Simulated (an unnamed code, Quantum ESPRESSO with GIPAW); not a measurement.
# Na2SO4 (Thenardite): NMR parameters from first principles, part 2 of 2

Wanted: NMR shieldings and quadrupolar couplings for each site of Na2SO4 (Thenardite).

**The experiment to be reproduced.** 23Na quadrupolar coupling 2.6 MHz and 23Na asymmetry η_Q 0.6, in “Improved Magnetization Transfers among Quadrupolar Nuclei in Two-Dimensional Homonuclear Correlation NMR Experiments Applied to Inorganic Network Structures” (2020; PMC7024165), quoting earlier work. Signs of C_Q are not measured.

Quantum ESPRESSO with GIPAW; PBEsol.

So far. Step 3 (Magnetic response): In this run the largest span is that of O (site symmetry 1), with principal values 34.8, 43.5 and 170.0 ppm. On O the most shielded direction lies along its short bond to S: a field along the bond can't mix the bonding orbital with those across it, so the paramagnetic term is smallest there.

### Step 4. Electric field gradients

Level of this step: DFT, PBEsol, plane-wave PAW, default files, scalar-relativistic, field gradients (unnamed code).

23Na, 17O and 33S have a quadrupole moment, which couples to the field gradient and broadens the lines. The gradient is a property of the ground-state density and needs no response; it is taken from a second code that counts the whole PAW charge. C_Q = eQV_zz/h, with Q = 0.104 barn for 23Na, -0.02558 barn for 17O, -0.0694 barn for 33S.

This step: DFT, PBEsol, plane-wave PAW, default files (PAW set soft_2), scalar-relativistic, field gradients (unnamed code), on the same atoms.

File input.yaml:

```yaml
crystal:
  lattice:
    - [0.0, 4.9145, 6.151]
    - [2.934, 0.0, 6.151]
    - [2.934, 4.9145, 0.0]
  atoms:
    - { symbol: S, position: [0.5, 0.5, 0.5] }
    - { symbol: S, position: [0.75, 0.75, 0.75] }
    - { symbol: Na, position: [0.1855407905, 0.8144592095, 0.1855407905] }
    - { symbol: Na, position: [0.8144592095, 0.1855407905, 0.8144592095] }
    - { symbol: Na, position: [0.0644592095, 0.4355407905, 0.0644592095] }
    - { symbol: Na, position: [0.4355407905, 0.0644592095, 0.4355407905] }
    - { symbol: O, position: [0.488488937, 0.374592102, 0.3321535399] }
    - { symbol: O, position: [0.8047654211, 0.3321535399, 0.374592102] }
    - { symbol: O, position: [0.3321535399, 0.8047654211, 0.488488937] }
    - { symbol: O, position: [0.374592102, 0.488488937, 0.8047654211] }
    - { symbol: O, position: [0.761511063, 0.875407898, 0.9178464601] }
    - { symbol: O, position: [0.4452345789, 0.9178464601, 0.875407898] }
    - { symbol: O, position: [0.9178464601, 0.4452345789, 0.761511063] }
    - { symbol: O, position: [0.875407898, 0.761511063, 0.4452345789] }
kpoints:
  mp_grid: { grid: [4, 4, 4] }
scf:
  occupations: { method: fixed }
hamiltonian:
  xc: pbesol
output:
  forces: false
  stress: false
  efg: { quadrupole_moments_barn: { S: -0.0694, Na: 0.104, O: -0.02558 } }
```

Launch:

```bash
> dft run input.yaml --threads 8 --pin off --max-ram 16384MiB --backend cpu --events-out ev --progress --plain --runs-dir out
```

Output:

```text
[... set-up, SCF cycles and energies left out ...]
--- PAW observables at the nuclei: V_zz in 10²¹ V/m², potentials from the cell's mean, atoms counted from 1 ---
  atom   1  S  V_zz =    +0.315556   η = 0.5582   by run symmetry: allowed   C_q = -0.5295 MHz
  atom   2  S  V_zz =    +0.315556   η = 0.5582   by run symmetry: allowed   C_q = -0.5295 MHz
  atom   3  Na V_zz =    -1.089870   η = 0.5073   by run symmetry: allowed   C_q = -2.7407 MHz
  atom   4  Na V_zz =    -1.089870   η = 0.5073   by run symmetry: allowed   C_q = -2.7407 MHz
  atom   5  Na V_zz =    -1.089870   η = 0.5073   by run symmetry: allowed   C_q = -2.7407 MHz
  atom   6  Na V_zz =    -1.089870   η = 0.5073   by run symmetry: allowed   C_q = -2.7407 MHz
  atom   7  O  V_zz =   +13.117591   η = 0.1040   by run symmetry: allowed   C_q = -8.1135 MHz
  atom   8  O  V_zz =   +13.117591   η = 0.1040   by run symmetry: allowed   C_q = -8.1135 MHz
  atom   9  O  V_zz =   +13.117591   η = 0.1040   by run symmetry: allowed   C_q = -8.1135 MHz
  atom  10  O  V_zz =   +13.117591   η = 0.1040   by run symmetry: allowed   C_q = -8.1135 MHz
  atom  11  O  V_zz =   +13.117591   η = 0.1040   by run symmetry: allowed   C_q = -8.1135 MHz
  atom  12  O  V_zz =   +13.117591   η = 0.1040   by run symmetry: allowed   C_q = -8.1135 MHz
  atom  13  O  V_zz =   +13.117591   η = 0.1040   by run symmetry: allowed   C_q = -8.1135 MHz
  atom  14  O  V_zz =   +13.117591   η = 0.1040   by run symmetry: allowed   C_q = -8.1135 MHz
[the lines on potentials at the nuclei are left out]
```

Elapsed: 1.5 s, on 8 threads of Arm Neoverse V2, shared host; peak memory 0.79 GiB; 8.9 s of CPU time.

The same from gipaw.x, job efg, which warns that it leaves out the neighbours' augmentation charge. V_zz in 10²¹ V/m²:

```
site  unnamed  gipaw.x  η_Q, first  η_Q, second
   S   0.316   -0.241        0.56         0.61
  Na  -1.090   -1.160        0.51         0.37
   O  13.118   12.495        0.10         0.13
```

Among gradients over 0.05 the ratio is farthest from one on S, even in sign; the first column is used below.

Among nuclei of half-integer spin the second-order effect is largest for 17O on O (spin 5/2, C_Q -8.11 MHz): at 9.4 T it moves the centre of gravity of the MAS line by -135 ppm from δ_iso, and by a quarter of that at twice the field, by δ_Q = −(3/40)(C_Q/ν0)²(1 + η²/3)[I(I+1) − 3/4]/[I²(2I−1)²] × 10⁶ ppm with ν0 = 54.3 MHz.

### Step 5. Sites, surroundings and shifts

Covalently bonded atoms count as neighbours within 1.18 times the sum of their radii. Otherwise a cation's neighbours lie within 1.2 times its shortest bond (1.3 for large cations, each anion's radius taken off where they differ), and an anion's are the cations that count it.

```
site  atom no.  atoms in cell                     surroundings     bonds (Å)  σ_iso (ppm)  C_Q (MHz)   η_Q
   S         1              2                              SO4         1.492         96.2      -0.53  0.56
  Na         3              4                             NaO6  2.33 to 2.52        547.3      -2.74  0.51
   O         7              8  non-bridging on S; 4 neighbours  1.49 to 2.52         82.8      -8.11  0.10
```

Simulated spectrum: 23Na fast MAS, 23.5 T (264.8 MHz), central transition to second order, lines broadened by 0.8 ppm; the axis counts ppm from the isotropic position of Na, as −Δσ; rigid lattice, with dipolar and J couplings and satellite transitions left out.

offset (ppm), intensity and a bar:
```
     3.24       0.00 
     2.81       0.00 
     2.39       0.00 
     1.96       0.01 
     1.57       0.01 
     1.15       0.01 
     0.72       0.02 #
     0.33       0.05 ##
    -0.09       0.20 ######
    -0.52       0.44 #############
    -0.91       0.58 #################
    -1.34       0.69 #####################
    -1.76       0.86 ##########################
    -2.19       1.00 ##############################
    -2.25       1.00 ##############################
    -2.58       0.95 ############################
    -3.00       0.90 ###########################
    -3.43       0.96 #############################
    -3.59       0.98 #############################
    -3.82       0.93 ############################
    -4.24       0.66 ####################
    -4.67       0.48 ##############
    -5.06       0.39 ############
    -5.48       0.27 ########
    -5.91       0.16 #####
    -6.33       0.12 ####
    -6.73       0.09 ###
    -7.15       0.04 #
    -7.58       0.01 
    -7.97       0.01 
    -8.39       0.00 
    -8.82       0.00 
    -9.21       0.00 
    -9.63       0.00 
   -10.06       0.00 
   -10.45       0.00
```

Most prominent maxima (ppm: height): -2.25: 1.00, -3.59: 0.98.

Simulated spectrum: 17O fast MAS, 18.8 T (108.6 MHz), central transition to second order, lines broadened by 1.5 ppm; the axis counts ppm from the isotropic position of O, as −Δσ; rigid lattice, with dipolar and J couplings and satellite transitions left out.

offset (ppm), intensity and a bar:
```
     -0.6       0.00 
     -3.5       0.00 
     -6.4       0.01 
     -9.2       0.18 #####
    -11.9       0.67 ####################
    -14.5       1.00 ##############################
    -14.7       0.99 ##############################
    -17.6       0.62 ###################
    -20.2       0.51 ###############
    -23.1       0.45 #############
    -26.0       0.41 ############
    -28.6       0.39 ############
    -31.5       0.38 ###########
    -34.3       0.38 ###########
    -37.2       0.38 ###########
    -39.8       0.39 ############
    -42.7       0.42 #############
    -45.6       0.47 ##############
    -48.2       0.58 #################
    -50.4       0.83 #########################
    -51.1       0.77 #######################
    -53.9       0.44 #############
    -56.6       0.08 ###
    -59.4       0.07 ##
    -62.3       0.06 ##
    -65.2       0.06 ##
    -67.8       0.06 ##
    -70.7       0.06 ##
    -73.5       0.06 ##
    -76.2       0.05 ##
    -79.0       0.05 ##
    -81.9       0.05 #
    -84.5       0.01 
    -87.4       0.00 
    -90.3       0.00 
    -92.9       0.00
```

Most prominent maxima (ppm: height): -14.5: 1.00, -50.4: 0.83.

### Step 6. Other settings and structures

Each row names what was changed: the structure as given shows what the relaxation did.

Changes of σ_iso (ppm) against the run above (PBEsol, cutoffs 75 and 450 Ry, mesh 3×3×3).

```
               run  f-sum miss      S    Na      O
structure as given       0.012  +12.4  +1.3  +10.8
```

### Step 7. Calculated and measured

```
                       quantity  site  measured  calculated  difference
23Na quadrupolar coupling (MHz)    Na       2.6        2.74       +0.14
          23Na asymmetry η_Q ()    Na       0.6        0.51       -0.09
```

### Step 8. Summary of results

```
23Na shielding without shape term : 547.3 ppm
23Na size of C_Q                  : 2.74 MHz
17O shielding without shape term  : 82.8 ppm
17O size of C_Q                   : 8.11 MHz
33S shielding without shape term  : 96.2 ppm
33S size of C_Q                   : 0.53 MHz
```

In words: 23Na has one site (NaO6), with isotropic shielding 547.3 ppm (shape term left out) and C_Q -2.74 MHz. A shift needs a reference, δ = σ_ref − σ, fixed on measured compounds; these shieldings lie outside the range that the measured compounds cover, so none is given. The couplings are off by up to 5.5 %, good for this level of theory. A finer mesh and a higher cutoff were not carried through on these files. In PBE checks against another PAW code, field gradients made this way came out 2 to 6 % larger on O (three silicas and corundum) and 10 % smaller on Al (corundum alone). This build of gipaw.x prints that it is not audited and that its numbers are no references by themselves. It also reports spline_ps as false although the input sets it; why was not traced. pw.x warned of eigenvalues not converged in some cycles of 1 ground-state run, which then met the threshold.

[Banner, clock, file and message-heading lines were taken out of the pw.x and gipaw.x logs.]

[Logs are printed without paths, hosts, clocks, repeated set-up lines and the standing remarks that a program may print on its own settings, such as how far it seeks lower states.]

[Hosts, paths, dates, database ids (printed as entryN), source tags and the programs' standing remarks are cut or masked in the printed files.]

[Where no reference line passes its bar on scatter, no shift is given, so a measured shift of this compound may stand uncompared.]

[This study's Quantum ESPRESSO runs used a patched development version (8.0dev).]
